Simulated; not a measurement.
# CuI (Marshite, F-43m): cost and accuracy of phonon frequencies

Wanted: the same phonon run on CuI (Marshite, F-43m) at several levels of theory.

Calculated with an electronic-structure code; DFT LDA, scalar-relativistic, plane waves, PAW; PAW set soft_1, in the first sound run; inputs show where later runs differ.

The experiments to compare with:

“Determination of acoustic phonon anharmonicities via second-order Raman scattering in CuI” (2023, arxiv:2305.18931) reports for CuI, zinc blende (gamma), by first-order Raman scattering (solution-grown single crystal, 10 K): Raman mode (TO at Gamma) 133.3 cm⁻¹ [the paper's Table II gives 132.2 cm-1 for the same TO mode at 9 K].

The database entry behind the starting cell differs from later determinations by our own check (about 0.15 % long (mineral sample)), so it need not match the best structure at ambient conditions.

## Step 1: Starting point

It takes space group F-43m (No. 216, cubic). Conventional cell: a = 6.063 Å, b = 6.063 Å, c = 6.063 Å, α = 90.00°, β = 90.00°, γ = 90.00°. Nearest to Cu lie 4 I at 2.63 Å. Nearest to I lie 4 Cu at 2.63 Å. Farther neighbours and most contacts between anions are not listed.

## Step 2: Relaxation

The cell and atoms are relaxed, since residual forces and stress would shift the frequencies.

input.yaml

```yaml
crystal:
  lattice:
    - [0.0, 3.0315, 3.0315]
    - [3.0315, 0.0, 3.0315]
    - [3.0315, 3.0315, 0.0]
  atoms:
    - { symbol: Cu, position: [0.25, 0.25, 0.25] }
    - { symbol: I, position: [0.0, 0.0, 0.0] }
kpoints:
  mp_grid: { grid: [8, 8, 8] }
hamiltonian:
  xc: lda
  pseudopotentials: { kind: paw, paw: { folder: soft_1 }, xc_functional: pbe }
scf:
  occupations: { method: gaussian, width: 0.02 }
output:
  forces: true
  stress: true
  eigenvalues: true
relax:
  adjacent_minimum: "off"
  f_tol: 0.005
  max_steps: 80
  cell: { stress_tol: 0.05 }
```

Run with:

```bash
dft run input.yaml --threads 8 --pin off --max-ram 16384MiB --backend cpu --events-out ev --progress --plain --runs-dir out
```

Numbers of over 12 decimals in the logs are rounded to 6 here.

Output:

```text
Engine: dft, x86_64-unknown-linux-gnu
Pseudopotentials: kind: paw
Pseudopotential: Cu, paw, valence charge 19, recommended cutoff 420 eV (normal), soft_1/Cu.paw
Pseudopotential: I, paw, valence charge 17, recommended cutoff 420 eV (normal), soft_1/I.paw
Functional definition: SPW92
  exchange = slater_x
  correlation = pw_c
Crystal: 2 atoms, lattice volume = 55.719 Å³
Basis set: ecut = 420 eV, 1067 PW (Γ)
Bands: 22, of which v1, the nominal top of the filled ones, is band 18 counted from 1 (17 counted from 0)
Symmetry: 24 space group operations
Space group: F-43m (ITA 216), of the structure as read, at distance tolerance 3.8e-5 Å
k-points: 29 of 512 (time reversal used)
Non-local potential: Cu, projectors of the file, l = 0: 3, l = 1: 2, l = 2: 3, l = 3: 1
Non-local potential: I, projectors of the file, l = 0: 2, l = 1: 2, l = 2: 2, l = 3: 1
PAW form: soft (Blöchl's): semilocal exchange-correlation on the pseudo side does not see the compensation charge
PAW frozen core: Cu, regenerated for the run's functional, and the local potential with it (the file was generated under x = pbe(κ = 0.804, μ = 0.219515), c = pbe(β = 0.066725))
PAW frozen core: I, regenerated for the run's functional, and the local potential with it (the file was generated under x = pbe(κ = 0.804, μ = 0.219515), c = pbe(β = 0.066725))
PAW one-centre angular grid: Cu, 590 points (default); XC on 64 Gauss nodes
PAW one-centre angular grid: I, 590 points (default); XC on 64 Gauss nodes
Initial density: superposition of atomic densities (chi_scale 0.1, normalization cell, long waves kept (reshape's long-wave potential 0.00 eV rms))
Initial wavefunctions: pseudopotential atomic-orbital guess
Functional: x = slater, c = lda
SCF iter   1: F=—  HF=-13912.806090 eV  |F-HF|=—  |Δ(HF+E_count)|=         —  Δρ=7.93e-2  dr2=3.72e0  ethr=3.10e-3  ⟨swp⟩=6.6  Hψ=3174  notcnv=0
preconditioner: auto → none  [insulator: Δε(μ)=1.225 eV  Ē_g=10.009 eV  σ=0.020 eV  W_gap=1.00  n_scr=14 (ndim 8)  ℏωp=21.1 eV  f_vac=0.150  D(μ)=0.00/eV (n_scr^D=0)  ε∞_Penn≈5.4]
SCF iter   2: F=—  HF=-13912.985065 eV  |F-HF|=—  |Δ(HF+E_count)|=   1.79e-1  Δρ=1.52e-1  dr2=7.90e0  ethr=3.10e-3  ⟨swp⟩=4.3  Hψ=1830  notcnv=0  recentre
SCF iter   3: F=—  HF=-13911.902678 eV  |F-HF|=—  |Δ(HF+E_count)|=    1.08e0  Δρ=3.27e-2  dr2=5.69e-1  ethr=3.10e-3  ⟨swp⟩=3.0  Hψ=1623  notcnv=0
SCF iter   4: F=—  HF=-13911.780937 eV  |F-HF|=—  |Δ(HF+E_count)|=   1.22e-1  Δρ=7.46e-3  dr2=1.22e-2  ethr=1.58e-3  ⟨swp⟩=2.9  Hψ=1187  notcnv=0
SCF iter   5: F=—  HF=-13911.806231 eV  |F-HF|=—  |Δ(HF+E_count)|=   2.53e-2  Δρ=7.75e-3  dr2=2.35e-2  ethr=3.38e-5  ⟨swp⟩=3.0  Hψ=1290  notcnv=0
SCF iter   6: F=—  HF=-13911.802701 eV  |F-HF|=—  |Δ(HF+E_count)|=   3.53e-3  Δρ=6.47e-4  dr2=1.02e-4  ethr=3.38e-5  ⟨swp⟩=2.9  Hψ=952  notcnv=0
SCF iter   7: F=—  HF=-13911.802709 eV  |F-HF|=—  |Δ(HF+E_count)|=   7.66e-6  Δρ=1.26e-4  dr2=6.25e-6  ethr=2.83e-7  ⟨swp⟩=2.8  Hψ=1148  notcnv=0
SCF iter   8: F=—  HF=-13911.802705 eV  |F-HF|=—  |Δ(HF+E_count)|=   3.54e-6  Δρ=6.16e-5  dr2=1.36e-6  ethr=1.74e-8  ⟨swp⟩=2.0  Hψ=891  notcnv=0
SCF iter   9: F=-13911.802705 eV  HF=-13911.802705 eV  |F-HF|=2.04e-9  |Δ(HF+E_count)|=   2.65e-7  Δρ=2.80e-6  dr2=2.83e-9  ethr=2.78e-10  ⟨swp⟩=5.0  Hψ=3266  notcnv=0
SCF 1 converged in 9 iterations: F = -13911.802705 eV  dr2 = 2.83e-9
  greatest PAW one-centre occupation: 1.001 electrons in one spin orbital (limit 2), on the Cu atom at site 0 (counted from 0), in its partial waves of l = 0
relax step   1: F+E_penalty+E_count = -13911.80270504 eV  Δ(F+E_penalty+E_count) = +0.000e0 eV  max|allowed force component| = 1.156e-16 eV/Å  Δτ_max = 0.0000 Å  P = -4.436 GPa  Ω = 55.719 Å³  (9 SCF iters, dr2 threshold 1.00e-7 eV, accepted)
Crystal: 2 atoms, lattice volume = 50.086 Å³
Basis set: ecut = 420 eV, 941 PW (Γ)
Initial density: handed on by an earlier stage of this run
Initial wavefunctions: those handed on with the density
iter 1 solved again at ethr=4.73e-5 eV; its pass at ethr=3.10e-3 eV (dr2=1.70e-2 eV) is discarded
SCF iter   1: F=—  HF=-13911.892123 eV  |F-HF|=—  |Δ(HF+E_count)|=         —  Δρ=7.88e-3  dr2=1.81e-2  ethr=4.73e-5  ⟨swp⟩=2.9  Hψ=4230  notcnv=0
preconditioner: auto → none  [insulator: Δε(μ)=1.179 eV  Ē_g=9.457 eV  σ=0.020 eV  W_gap=1.00  n_scr=14 (ndim 8)  ℏωp=22.3 eV  f_vac=0.130  D(μ)=0.00/eV (n_scr^D=0)  ε∞_Penn≈6.5]
SCF iter   2: F=—  HF=-13911.891551 eV  |F-HF|=—  |Δ(HF+E_count)|=   5.72e-4  Δρ=7.03e-3  dr2=1.71e-2  ethr=4.73e-5  ⟨swp⟩=2.5  Hψ=1267  notcnv=0
SCF iter   3: F=—  HF=-13911.887722 eV  |F-HF|=—  |Δ(HF+E_count)|=   3.83e-3  Δρ=3.21e-3  dr2=2.84e-3  ethr=4.73e-5  ⟨swp⟩=2.0  Hψ=1022  notcnv=0
SCF iter   4: F=—  HF=-13911.887192 eV  |F-HF|=—  |Δ(HF+E_count)|=   5.30e-4  Δρ=7.32e-4  dr2=1.60e-4  ethr=7.88e-6  ⟨swp⟩=2.0  Hψ=902  notcnv=0
SCF iter   5: F=—  HF=-13911.887176 eV  |F-HF|=—  |Δ(HF+E_count)|=   1.56e-5  Δρ=9.21e-5  dr2=2.40e-6  ethr=4.44e-7  ⟨swp⟩=2.0  Hψ=803  notcnv=0
SCF iter   6: F=—  HF=-13911.887179 eV  |F-HF|=—  |Δ(HF+E_count)|=   2.59e-6  Δρ=3.37e-5  dr2=2.69e-7  ethr=6.65e-9  ⟨swp⟩=2.0  Hψ=899  notcnv=0
SCF iter   7: F=-13911.887179 eV  HF=-13911.887179 eV  |F-HF|=5.26e-9  |Δ(HF+E_count)|=   6.36e-8  Δρ=2.62e-6  dr2=1.61e-9  ethr=5.56e-10  ⟨swp⟩=6.4  Hψ=2783  notcnv=0
SCF 2 converged in 7 iterations: F = -13911.887179 eV  dr2 = 1.61e-9
  greatest PAW one-centre occupation: 1.000 electrons in one spin orbital (limit 2), on the Cu atom at site 0 (counted from 0), in its partial waves of l = 0
relax step   2: F+E_penalty+E_count = -13911.88717873 eV  Δ(F+E_penalty+E_count) = -8.447e-2 eV  max|allowed force component| = 3.065e-17 eV/Å  Δτ_max = 0.0000 Å  P = +0.293 GPa  Ω = 50.086 Å³  energy of the carried Pulay correction = +1.997e-3 eV  (7 SCF iters, dr2 threshold 2.00e-7 eV, accepted)
Crystal: 2 atoms, lattice volume = 50.402 Å³
Basis set: ecut = 420 eV, 965 PW (Γ)
iter 1 solved again at ethr=1.54e-7 eV; its pass at ethr=3.10e-3 eV (dr2=5.56e-5 eV) is discarded
SCF iter   1: F=—  HF=-13911.887301 eV  |F-HF|=—  |Δ(HF+E_count)|=         —  Δρ=5.33e-4  dr2=8.14e-5  ethr=1.54e-7  ⟨swp⟩=3.6  Hψ=4058  notcnv=0
preconditioner: auto → none  [insulator: Δε(μ)=1.227 eV  Ē_g=9.456 eV  σ=0.020 eV  W_gap=1.00  n_scr=14 (ndim 8)  ℏωp=22.2 eV  f_vac=0.143  D(μ)=0.00/eV (n_scr^D=0)  ε∞_Penn≈6.5]
SCF iter   2: F=—  HF=-13911.887305 eV  |F-HF|=—  |Δ(HF+E_count)|=   3.97e-6  Δρ=5.42e-4  dr2=9.81e-5  ethr=1.54e-7  ⟨swp⟩=2.0  Hψ=1160  notcnv=0
SCF iter   3: F=—  HF=-13911.887282 eV  |F-HF|=—  |Δ(HF+E_count)|=   2.24e-5  Δρ=1.75e-4  dr2=9.03e-6  ethr=1.54e-7  ⟨swp⟩=2.0  Hψ=1131  notcnv=0
SCF iter   4: F=—  HF=-13911.887281 eV  |F-HF|=—  |Δ(HF+E_count)|=   1.75e-6  Δρ=2.83e-5  dr2=2.82e-7  ethr=2.51e-8  ⟨swp⟩=2.0  Hψ=782  notcnv=0
SCF iter   5: F=-13911.887281 eV  HF=-13911.887281 eV  |F-HF|=9.54e-9  |Δ(HF+E_count)|=   1.79e-8  Δρ=7.29e-6  dr2=1.07e-8  ethr=5.56e-10  ⟨swp⟩=6.0  Hψ=2586  notcnv=0
SCF 3 converged in 5 iterations: F = -13911.887281 eV  dr2 = 1.07e-8
relax step   3: F+E_penalty+E_count = -13911.88728068 eV  Δ(F+E_penalty+E_count) = -1.019e-4 eV  max|allowed force component| = 2.833e-17 eV/Å  Δτ_max = 0.0000 Å  P = -0.068 GPa  Ω = 50.402 Å³  energy of the carried Pulay correction = +1.879e-3 eV  (5 SCF iters, dr2 threshold 2.00e-7 eV, accepted)
[...]
relax step   4: F+E_penalty+E_count = -13911.88731580 eV  Δ(F+E_penalty+E_count) = -3.512e-5 eV  max|allowed force component| = 3.643e-17 eV/Å  Δτ_max = 0.0000 Å  P = -0.001 GPa  Ω = 50.342 Å³  energy of the carried Pulay correction = +1.901e-3 eV  (5 SCF iters, dr2 threshold 1.16e-8 eV, accepted)
Initial wavefunctions: pseudopotential atomic-orbital guess (no wavefunctions were taken with the density)
iter 1 solved again at ethr=9.62e-7 eV; its pass at ethr=3.10e-3 eV (dr2=3.46e-4 eV) is discarded
SCF iter   1: F=—  HF=-13911.885418 eV  |F-HF|=—  |Δ(HF+E_count)|=         —  Δρ=1.26e-4  dr2=1.80e-6  ethr=9.62e-7  ⟨swp⟩=3.3  Hψ=5161  notcnv=0
preconditioner: auto → none  [insulator: Δε(μ)=1.226 eV  Ē_g=9.461 eV  σ=0.020 eV  W_gap=1.00  n_scr=14 (ndim 8)  ℏωp=22.2 eV  f_vac=0.140  D(μ)=0.00/eV (n_scr^D=0)  ε∞_Penn≈6.5]
SCF iter   2: F=—  HF=-13911.885428 eV  |F-HF|=—  |Δ(HF+E_count)|=   9.99e-6  Δρ=3.39e-4  dr2=3.28e-5  ethr=5.01e-9  ⟨swp⟩=3.0  Hψ=1286  notcnv=0
SCF iter   3: F=—  HF=-13911.885439 eV  |F-HF|=—  |Δ(HF+E_count)|=   1.13e-5  Δρ=4.22e-4  dr2=5.64e-5  ethr=5.01e-9  ⟨swp⟩=3.0  Hψ=1316  notcnv=0
SCF iter   4: F=—  HF=-13911.885425 eV  |F-HF|=—  |Δ(HF+E_count)|=   1.45e-5  Δρ=1.15e-5  dr2=2.73e-8  ethr=5.01e-9  ⟨swp⟩=3.0  Hψ=1293  notcnv=0
SCF iter   5: F=—  HF=-13911.885425 eV  |F-HF|=—  |Δ(HF+E_count)|=   1.51e-9  Δρ=2.43e-6  dr2=1.40e-9  ethr=7.59e-11  ⟨swp⟩=2.0  Hψ=827  notcnv=0
SCF iter   6: F=-13911.885425 eV  HF=-13911.885425 eV  |F-HF|=7.28e-12  |Δ(HF+E_count)|=  2.18e-11  Δρ=2.00e-7  dr2=9.54e-12  ethr=1.00e-12  ⟨swp⟩=6.1  Hψ=3918  notcnv=0
SCF 5 converged in 6 iterations: F = -13911.885425 eV  dr2 = 9.54e-12
relax step   5: F+E_penalty+E_count = -13911.88542451 eV  Δ(F+E_penalty+E_count) = +1.891e-3 eV  max|allowed force component| = 4.106e-17 eV/Å  Δτ_max = 0.0000 Å  P = -0.006 GPa  Ω = 50.342 Å³  stress off target by 6.43e-3 GPa  SCF on the basis re-selected at this cell (its energy is not comparable with the rows above)  (6 SCF iters)
basis re-selected at this cell: Δ(F+E_penalty+E_count) = +1.891e-3 eV, ΔP = -0.006 GPa vs the last step (what re-selecting the basis moved, of the pressure what is left beyond the Pulay correction that the steps carried, after the strain that the cell walked since its last selection, with what the two solves' SCF thresholds leave and, on support functions, any second-order correction that the steps lacked; it is no m [...]
SCF converged after 6 iterations
Free energy (F): -13911.885425 eV
Harris-Foulkes:  -13911.885425 eV  (|F-HF|=7.28e-12)
Internal energy: -13911.885425 eV  (E = F + TS)
E sigma→0 (E₀):  -13911.885425 eV
Fermi energy:    9.921126 eV
--- Per-component energies (eV) ---
  E_band       = -834.956573
  E_kinetic    = 423.598325
  E_local      = -8022.068246  (includes V_loc(G=0)·N_el)
  E_nonlocal   = 1025.958862
  E_hartree    = 3512.727104
  E_xc         = -175.425500
  E_vxc        = -199.396283  (∫ρ·V_xc dr)
  E_paw        = -6380.860193  (= ΣΔE_a)
  E_vpaw       = -1088.501972  (= ΣTr[D̂ρ^β])
  E_aug_tail   = -0.001525  (compensation charges beyond the density's cutoff)
  E_ewald      = -4297.045103
  E_core_change = 1.230851  (= ΣΔE_core)
  E_smearing   = -0.000000  (= −TS)
  E_closure    = -0.000000  (closes the sum)
  Σ components = -13911.885425   (vs F -13911.885425, Δ=0.00e0)
--- Forces (eV/Å), atoms counted from 1 ---
  atom   1  Cu    -0.00000000    -0.00000000    -0.00000000
  atom   2  I      0.00000000    -0.00000000    -0.00000000
  max |Σ_I F_I| component: 8.44e-17 eV/Å
--- Stress (GPa, compression-positive) ---
       -0.006430      -0.000000       0.000000
       -0.000000      -0.006430       0.000000
        0.000000      -0.000000      -0.006430
  P = ⅓ Tr σ = -0.0064 GPa (-0.064 kbar)
--- Band table (eV; the first three rows and the last of 29) ---
  k-point 0: bands = [... 14 lower, 6.9419, 9.3084, 9.3084, 9.3084, 10.5335, 14.0729, 14.0729, 14.0729]
  k-point 1: bands = [... 14 lower, 6.9339, 8.5217, 9.1581, 9.1581, 11.2828, 14.0212, 14.3247, 14.3247]
  k-point 2: bands = [... 14 lower, 6.9292, 7.6744, 8.8338, 8.8338, 11.6219, 14.6978, 14.6978, 14.9272]
  k-point 28: bands = [... 14 lower, 6.8705, 7.0400, 7.2519, 7.6632, 13.8909, 14.1475, 15.3615, 15.5671]
--- Relaxed structure (4 steps of the walk, 4 accepted, 1 SCFs on fresh bases) ---
  F+E_penalty+E_count = -13911.88542451 eV   max|allowed force component| = 4.106e-17 eV/Å   (the final SCF, on the basis selected at the relaxed cell)
  cell:  # Å, volume = 50.3424 Å³
    - [0, 2.930677, 2.930677]
    - [2.930677, 0, 2.930677]
    - [2.930677, 2.930677, 0]
  atoms:
    - { symbol: Cu, position: [0.25, 0.25, 0.25] }
    - { symbol: I, position: [0, 0, 0] }
```

Elapsed: 2.7 s, on 8 threads of AMD EPYC 7B13 (Zen 3), shared host; peak memory 0.49 GiB; 16 s of CPU time.

The steps of the relaxation:

| step | energy less that of the first step (eV) | largest force component (eV/Å) | pressure (GPa) | volume (Å³) |
| --- | --- | --- | --- | --- |
| 1 | 0.0000 | 0.0000 | -4.44 | 55.72 |
| 2 | -0.0845 | 0.0000 | 0.29 | 50.09 |
| 3 | -0.0846 | 0.0000 | -0.07 | 50.40 |
| 4 | -0.0846 | 0.0000 | 0.00 | 50.34 |
| 5* | -0.0827 | 0.0000 | -0.01 | 50.34 |

Relaxation steps marked * repeat the geometry before them on a plane-wave basis chosen anew for their cell, so energy and pressure can jump there.

Forces are held to the 24 operations that the run works with; a distortion that breaks them can't arise in this run.

| conventional cell, symmetrised | before | after | change |
| --- | --- | --- | --- |
| a (Å) | 6.063 | 5.861 | -3.3 % |
| b (Å) | 6.063 | 5.861 | -3.3 % |
| c (Å) | 6.063 | 5.861 | -3.3 % |
| volume (Å³/atom) | 27.86 | 25.17 | -9.6 % |

The relaxed structure:

```xyz
2
Lattice="0.0000 2.9307 2.9307 2.9307 0.0000 2.9307 2.9307 2.9307 0.0000" Properties=species:S:1:pos:R:3 pbc="T T T"
Cu    1.4653    1.4653    1.4653
I     0.0000    0.0000    0.0000
```

Numbers from this step:

```yaml
pressure: -0.006430 GPa
gap_on_the_k_mesh: 1.225 eV
volume_per_atom: 25.17 Å³
direct_gap_on_mesh: 1.225 eV
```

In this step the volume went from 27.86 to 25.17 Å³/atom.

## Step 3: Bringing the structure to rest

The relaxation is repeated from its end on the same settings, as a check that it has come to rest.

input.yaml, as its differences from that of step 2:

```diff
@@ -2,5 +2,5 @@
   lattice:
-    - [0.0, 3.0315, 3.0315]
-    - [3.0315, 0.0, 3.0315]
-    - [3.0315, 3.0315, 0.0]
+    - [0.0, 2.9306765916, 2.9306765916]
+    - [2.9306765916, 0.0, 2.9306765916]
+    - [2.9306765916, 2.9306765916, 0.0]
   atoms:
```

Output:

```text
[...]
Crystal: 2 atoms, lattice volume = 50.342 Å³
Basis set: ecut = 420 eV, 941 PW (Γ)
Bands: 22, of which v1, the nominal top of the filled ones, is band 18 counted from 1 (17 counted from 0)
Symmetry: 24 space group operations
[...]
k-points: 29 of 512 (time reversal used)
[...]
k-point 28: bands = [... 14 lower, 6.8704, 7.0400, 7.2519, 7.6632, 13.8909, 14.1475, 15.3615, 15.5671]
--- Relaxed structure (1 steps of the walk, 1 accepted, 1 SCFs on fresh bases) ---
[...]
cell:  # Å, volume = 50.3424 Å³
    - [0.0, 2.9306765916, 2.9306765916]
    - [2.9306765916, 0.0, 2.9306765916]
    - [2.9306765916, 2.9306765916, 0.0]
  atoms:
    - { symbol: Cu, position: [0.25, 0.25, 0.25] }
    - { symbol: I, position: [0.0, 0.0, 0.0] }
[key lines of the parts left out:]
SCF converged after 5 iterations
Free energy (F): -13911.885425 eV
Fermi energy:    9.921126 eV
P = ⅓ Tr σ = -0.0064 GPa (-0.064 kbar)
```

Run time: 1.2 s. Hardware: 8 threads; peak memory 0.5 GiB.

Little changed from the start: no atom moved by 0.005 Å and no cell edge by 0.1 %.

This step gave:

```
pressure : -0.006423 GPa
```

In this step the volume went from 25.17 to 25.17 Å³/atom.

(Continued in part 2 of 3.)

[Logs are printed without paths, hosts, clocks, repeated set-up lines and the standing remarks that a program may print on its own settings, such as how far it seeks lower states.]

[Hosts, paths, dates, database ids (printed as entryN), source tags and the programs' standing remarks are cut or masked in the printed files.]
